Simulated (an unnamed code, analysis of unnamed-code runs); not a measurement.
**V_Si-P_Si in Si (Fd-3m): charge-transition levels and formation energies**

Aim: at which Fermi levels does V_Si-P_Si in Si (Fd-3m) change its charge? The model is a cell of 64 host atoms with 1 site emptied and 1 P put on a site of the host.

Method: place-levels on r2SCAN runs: charge-transition levels and formation energies with image-charge correction and potential alignment at the atomic sites, in the unnamed code.

**What experiment says.**

For Si, diamond cubic (unstructured n-type silicon wafer, reference for black silicon, 300 K), “Enhanced near-infrared absorber: two-step fabricated structured black silicon and its device application” (2018, pmc:6179974) gives, by absorptance spectroscopy with Tauc analysis: band gap (indirect optical gap from Tauc plot of Kubelka-Munk function) 1.12 eV [Extrapolated Tauc tangent of Kubelka-Munk function at room temperature; phonon-assisted …].

## 1. Starting point

The cell holds 63 atoms: 62 Si and 1 P. Cell: a = 10.888 Å, b = 10.888 Å, c = 10.888 Å, α = 90.0°, β = 90.0°, γ = 90.0°. It derives from Si (space group Fd-3m). Nearest the centre at fractional (0.500, 0.500, 0.500): P16 at 2.36 Å, Si23 at 2.36 Å, Si60 at 2.36 Å, Si38 at 2.36 Å, Si42 at 3.85 Å, Si44 at 3.85 Å, Si28 at 3.85 Å, Si27 at 3.85 Å.

Structure file:

```xyz
63
Lattice="10.8885 0.0000 0.0000 0.0000 10.8885 0.0000 0.0000 0.0000 10.8885" Properties=species:S:1:pos:R:3 pbc="T T T"
Si    0.0000    0.0000    0.0000
Si    0.0000    2.7221    2.7221
Si    2.7221    0.0000    2.7221
Si    2.7221    2.7221    0.0000
Si    1.3611    1.3611    1.3611
Si    1.3611    4.0832    4.0832
Si    4.0832    1.3611    4.0832
Si    4.0832    4.0832    1.3611
Si    0.0000    0.0000    5.4442
Si    0.0000    2.7221    8.1664
Si    2.7221    0.0000    8.1664
Si    2.7221    2.7221    5.4442
Si    1.3611    1.3611    6.8053
Si    1.3611    4.0832    9.5274
Si    4.0832    1.3611    9.5274
P     4.0832    4.0832    6.8053
Si    0.0000    5.4442    0.0000
Si    0.0000    8.1664    2.7221
Si    2.7221    5.4442    2.7221
Si    2.7221    8.1664    0.0000
Si    1.3611    6.8053    1.3611
Si    1.3611    9.5274    4.0832
Si    4.0832    6.8053    4.0832
Si    4.0832    9.5274    1.3611
Si    0.0000    5.4442    5.4442
Si    0.0000    8.1664    8.1664
Si    2.7221    5.4442    8.1664
Si    2.7221    8.1664    5.4442
Si    1.3611    6.8053    6.8053
Si    1.3611    9.5274    9.5274
Si    4.0832    6.8053    9.5274
Si    4.0832    9.5274    6.8053
Si    5.4442    0.0000    0.0000
Si    5.4442    2.7221    2.7221
Si    8.1664    0.0000    2.7221
Si    8.1664    2.7221    0.0000
Si    6.8053    1.3611    1.3611
Si    6.8053    4.0832    4.0832
Si    9.5274    1.3611    4.0832
Si    9.5274    4.0832    1.3611
Si    5.4442    0.0000    5.4442
Si    5.4442    2.7221    8.1664
Si    8.1664    0.0000    8.1664
Si    8.1664    2.7221    5.4442
Si    6.8053    1.3611    6.8053
Si    6.8053    4.0832    9.5274
Si    9.5274    1.3611    9.5274
Si    9.5274    4.0832    6.8053
Si    5.4442    5.4442    0.0000
Si    5.4442    8.1664    2.7221
Si    8.1664    5.4442    2.7221
Si    8.1664    8.1664    0.0000
Si    6.8053    6.8053    1.3611
Si    6.8053    9.5274    4.0832
Si    9.5274    6.8053    4.0832
Si    9.5274    9.5274    1.3611
Si    5.4442    8.1664    8.1664
Si    8.1664    5.4442    8.1664
Si    8.1664    8.1664    5.4442
Si    6.8053    6.8053    6.8053
Si    6.8053    9.5274    9.5274
Si    9.5274    6.8053    9.5274
Si    9.5274    9.5274    6.8053
```

Known beforehand: the electronic dielectric constant, 13.23, and the static one, 13.23, computed on the host (DFPT, PBEsol, on the LDA cell), and a cell off the functional's own equilibrium shifts the ionic part.

The cell's shortest repeat is 10.9 Å.

## 2. What was run first

Levels follow from differences of total energies between charge states, each relaxed by itself.

Each atom starts 0.05 Å or so off its site in a random direction: a symmetric start keeps its symmetry, and would miss off-centre moves and Jahn–Teller distortions. Forces are taken at the zone centre alone. The cell holds 1 electron more than the neutral one, with a uniform background that keeps it neutral on the whole.

The sampling was tested on the host first: at the k-points planned (1x1x1 Gamma-centred) its energy lies 0.102 eV an atom from the dense-mesh value, so the final energies take a denser sampling.

One state's input; the others differ in charge, spin, start and seed, and in occupations where the table says so.

qm1.relax_smeared/input.yaml

```yaml
crystal:
  lattice:
    - [5.44424643, 0.0, 0.0]
    - [0.0, 5.44424643, 0.0]
    - [0.0, 0.0, 5.44424643]
  atoms:
    - { symbol: Si, position: [0.0, 0.0, 0.0] }
    - { symbol: Si, position: [0.0, 0.5, 0.5] }
    - { symbol: Si, position: [0.5, 0.0, 0.5] }
    - { symbol: Si, position: [0.5, 0.5, 0.0] }
    - { symbol: Si, position: [0.25, 0.25, 0.25] }
    - { symbol: Si, position: [0.25, 0.75, 0.75] }
    - { symbol: Si, position: [0.75, 0.25, 0.75] }
    - { symbol: Si, position: [0.75, 0.75, 0.25] }
  supercell: [2, 2, 2]
  defects: [{ vacancy: 56 }, { substitution: { at: 15, symbol: P } }]
total_charge: -1
basis:
  ecutwfc: 500
  xc_grid: 2
hamiltonian:
  xc: r2scan
kpoints:
  mp_grid: { grid: [1, 1, 1] }
scf:
  occupations: { method: fermi_dirac, width: 0.01 }
  max_iter: 80
output:
  forces: true
  charged_corrections:
    epsilon: 13.23
    static_epsilon: 13.23
    defect_position: [0.5, 0.5, 0.5]
relax:
  f_tol: 0.01
  max_steps: 80
  random_displacement: { amplitude: 0.05, seed: 8 }
checkpoint:
  write: "../qm1.relax_smeared.run"
  compress: false
  write_wavefunctions: true
  write_every: 100000
```

Launch:

```console
$ dft run input.yaml --threads 4 --pin off --max-ram 7536MiB --backend cpu --events-out ev --progress --plain --runs-dir out
```

Defect states can disperse in a cell of this size, so the energy is taken again at a 2×2×2 shifted mesh, on the relaxed structure.

The run of this state that the levels use, under r2SCAN:

qm1.point/input.yaml

```yaml
crystal:
  checkpoint: "../qm1.relax_smeared.run"
  host: checkpoint
total_charge: -1
basis:
  ecutwfc: 500
  xc_grid: 2
hamiltonian:
  xc: r2scan
kpoints:
  mp_grid: { grid: [2, 2, 2], shift: [0.5, 0.5, 0.5] }
scf:
  occupations: { method: fermi_dirac, width: 0.01 }
  max_iter: 80
output:
  forces: true
  eigenvalues: true
  charged_corrections:
    epsilon: 13.23
    static_epsilon: 13.23
    defect_position: [0.5, 0.5, 0.5]
  eigenstates: { localisation: true }
  populations: true
  band_densities: [{ bands: [v1, v1] }, { bands: [c1, c1] }]
  write_density: true
  write_potential: true
  volumetric_format: npy
  elf: true
checkpoint:
  read: "../qm1.relax_smeared.run"
  write: "../qm1.point.run"
  compress: false
  write_wavefunctions: false
  write_every: 100000
```

Relaxations under r2SCAN at the zone centre alone; times on 4 threads of INTEL XEON PLATINUM 8581C at 2.10GHz (Emerald Rapids), shared host:

```
charge  moment (μB)  occupations    outcome  steps  largest displacement against the far atoms (Å)  time
     0            1  fermi-dirac  converged      6                                            0.10  87 s
    −1            0  fermi-dirac  converged     14                                            0.51  85 s
```

Single points under r2SCAN at a 2×2×2 shifted mesh; times on 4 threads of INTEL XEON PLATINUM 8581C at 2.10GHz (Emerald Rapids), shared host:

```
charge  moment (μB)  occupations    outcome     time
     0            1  fermi-dirac  converged  2.7 min
    −1            0  fermi-dirac  converged     59 s
```

Distances (Å) from the ideal centre to the nearest atoms after relaxation with r2SCAN:

```
charge  moment (μB)       1.       2.       3.       4.       5.       6.
    −1            0  Si 1.98  Si 1.98   P 2.41  Si 2.41  Si 3.56  Si 3.56
     0            1  Si 2.29   P 2.35  Si 2.36  Si 2.36  Si 3.77  Si 3.77
```

## 3. Placing the levels, r2SCAN

A charged cell interacts with its images and the background, and its potential has another zero than the host's. place-levels removes the first by a point-charge model, screened by the static dielectric constant since the ions have relaxed around the charge, and the second by comparing potentials at atoms far from the defect.

The host is a run of the defect-free crystal in the same cutoffs, grids and k-points, so that basis and sampling errors cancel in part in the differences. The host is run in a cell of 8 atoms on a matching mesh. Its band edges are searched through the zone by a band path, so the gap is smaller than, or equal to, that on the mesh. Chemical potentials are energies per atom of Si (diamond) and P (black phosphorus), run with the same functional and cutoff.

levels.point.yaml

```yaml
host:
  run: host.point.run
states: [q0_M1.point.run, qm1.point.run]
geometry_from:
  q0_M1.point.run: q0_M1.relax_smeared.run
  qm1.point.run: qm1.relax_smeared.run
chemical_potentials:
  Si:
    energy: -639.066011
    dataset: "<sha256 of the dataset>"
  P:
    energy: -759.163824
    dataset: <sha256 of the dataset>
epsilon: 13.23
static_epsilon: 13.23
vertical:
  - { from: qm1.point.run, to: qm1.point_neutral.run }
```

Launch:

```console
$ dft place-levels levels.point.yaml -- --threads 4 --pin off --max-ram 7536MiB
```

Numbers of over 12 decimals in the logs are rounded to 6 here.

Log:

```text
[... repeated set-up lines and file paths are left out, and long positions are rounded to six places ...]
(0/-1) 0.646 eV above the valence edge, 0.124 eV under the conduction edge
formation energy of charge 0: +3.006 eV with the Fermi level at the valence edge
formation energy of charge -1: +3.652 eV with the Fermi level at the valence edge
vertical -1 to 0: no energy, since no alignment is typed
  the change from vertical[0].from (qm1.point.run) to vertical[0].to (qm1.point_neutral.run): by its spins about the atoms it stands at 0.370 0.631 0.370, with an rms radius of about 3.4 Å (2.0 1.9 1.9 Å across the planes of the cell's vectors); [...]
  edges by r2scan, gap 0.770 eV; the host is sampled to repeats of 30.80 Å
  the defect's cells are sampled to repeats of 30.80 Å, like sampling
  charge 0: +0.000 eV for its dipole among its images, +0.000 omitted
  states[0] (q0_M1.point.run): levels filled in part (TS 0.002 eV): its energy is of no whole electron's
  charge -1: -40371.5008 eV with its correction of +0.301 eV, at epsilon 13.23, aligned at sites: -0.1596 eV, mean over 35 atomic sites at or beyond 5.44 Å from the defect at [0.5000, 0.5000, 0.5000], with -0.000000 for the charge's moments and without [...]
  of states[0] (q0_M1.point.run): its displacements don't fall off away from the defect: farther atoms stand 0.019 Å off the host's places. [...]
  of states[1] (qm1.point.run): how wide its charge is, is not read beside other atoms or cores, and a band state would take no correction. [...]
  of vertical[0].from (qm1.point.run): its displacements don't fall off away from the defect: farther atoms stand 0.044 Å off the host's places. [...]
  of vertical[0].to (qm1.point_neutral.run): its displacements don't fall off away from the defect: farther atoms stand 0.044 Å off the host's places. [...]
```

The job ended after 0.19 s (4 threads of INTEL XEON PLATINUM 8581C at 2.10GHz (Emerald Rapids), shared host).

Levels between the charges placed, in eV above the valence top:

```
        gap (eV)  (0/−1)
r2SCAN      0.77    0.65
```

Corrections by state:

```
charge  moment (μB)  image terms and alignment (eV)  band filling (eV)  ε used  over the lowest of its charge, as the program ranks them, band filling apart (eV)
     0          1.0                           0.000                  -       -                                                                              0.000
    −1          0.0                           0.301                  -   13.23                                                                              0.000
```

The charged structures listed were also run neutral, and place-levels reads from each pair, by the potential or the spins, how wide the charge is by which they differ; that can be the carrier of either run.

```
charge  rms radius (Å)  spread where it is widest against the cell (Å)  wide from (Å)  reading
    −1             3.4                                            1.97           1.89     wide
```

The neutral runs of these pairs need not share the spin of the lowest neutral state, and very wide values only mean spread over the cell.

From the program's caveats on the states, each cut to its opening words:

- charge 0 (1 μB): its displacements don't fall off away from the defect: farther atoms stand 0.019 Å off the host's places
- charge 0 (1 μB): flagged: stability check not made
- charge −1: how wide its charge is, is not read beside other atoms or cores, and a band state would take no correction
- charge −1: its displacements don't fall off away from the defect: farther atoms stand 0.044 Å off the host's places

Chemical potentials of the elements' reference phases, run alike. Formation energies (elemental references), with the Fermi level at the valence top and at the conduction bottom (gap 0.77 eV):

```
charge  at valence top (eV)  at conduction bottom (eV)  correction included (eV)
     0                 3.01                       3.01                      0.00
    −1                 3.65                       2.88                      0.30
```

```
Fermi level (eV)  lowest formation energy (eV)
            0.00                          3.01
            0.07                          3.01
            0.14                          3.01
            0.21                          3.01
            0.28                          3.01
            0.35                          3.01
            0.42                          3.01
            0.49                          3.01
            0.56                          3.01
            0.63                          3.01
            0.70                          2.95
            0.77                          2.88
```

## 4. Summary of results

| Item | Value |
| --- | --- |
| gap of the host | 0.77 eV (r2SCAN) |
| level (0/minus 1) | 0.65 eV above the valence top |
| lowest of the charges placed, just above the valence top (0.02 eV) | 0 |
| lowest of the charges placed, just below the conduction bottom (0.02 eV) | −1 |
| lowest formation energy at mid-gap of the charges run, elemental references | 3.01 eV |

In words: Of the charges placed (−1 and 0), the lowest changes at 0.65 eV (0/−1) above the valence top, in a gap of 0.77 eV. (0/−1) lies nearer to a band edge than the share of the finite-size correction in it (0.30 eV), and that correction holds for a localised charge alone. (0/−1) lies 0.12 eV from a band edge, less than the doubt on such levels. Charges above 0 and below −1 were not placed, so these runs say nothing of levels that involve them. States placed: 0 at 1 μB; −1 at 0 μB. Other spin states or structures, where not listed, weren't placed. P is taken at its element; compounds, which aren't counted here, bound the chemical potentials and would shift these formation energies. Charge −1 ran without spin polarisation alone, with filled and empty levels under 1 eV apart; a triplet, if lower, would move its levels. What this leaves open: r2SCAN makes the gap too small and tends to spread out bound carriers; force components of up to 0.31 eV/Å remain in a run at the final settings.

Comparison with the measured values:

```
                             quantity  measured           r2SCAN
band gap (least gap of the host) (eV)      1.12  0.77 (-0.35 eV)
```

Measured values from pmc:6179974 (2018).

Verdict: The band gap is off by -0.35 eV: fair agreement. Local and semilocal functionals usually give gaps below the measured ones. An optical gap can lie under the band gap by the exciton's binding. Zero-point and thermal motion shift the measured gap.

[Logs are printed without paths, hosts, clocks, repeated set-up lines and the standing remarks that a program may print on its own settings, such as how far it seeks lower states.]

[Hosts, paths, dates, database ids (printed as entryN), source tags and the programs' standing remarks are cut or masked in the printed files.]

[Where a table of states has a column of steps, it counts the stored structures, which are thinned; the runs took as many ionic steps or more.]

[A defect's name tells the site on which it was built; relaxed atoms can leave that site.]

[For some hosts the program warned that the k-mesh of the response run may be too coarse for force constants and the static dielectric constant; such warnings are not shown here.]
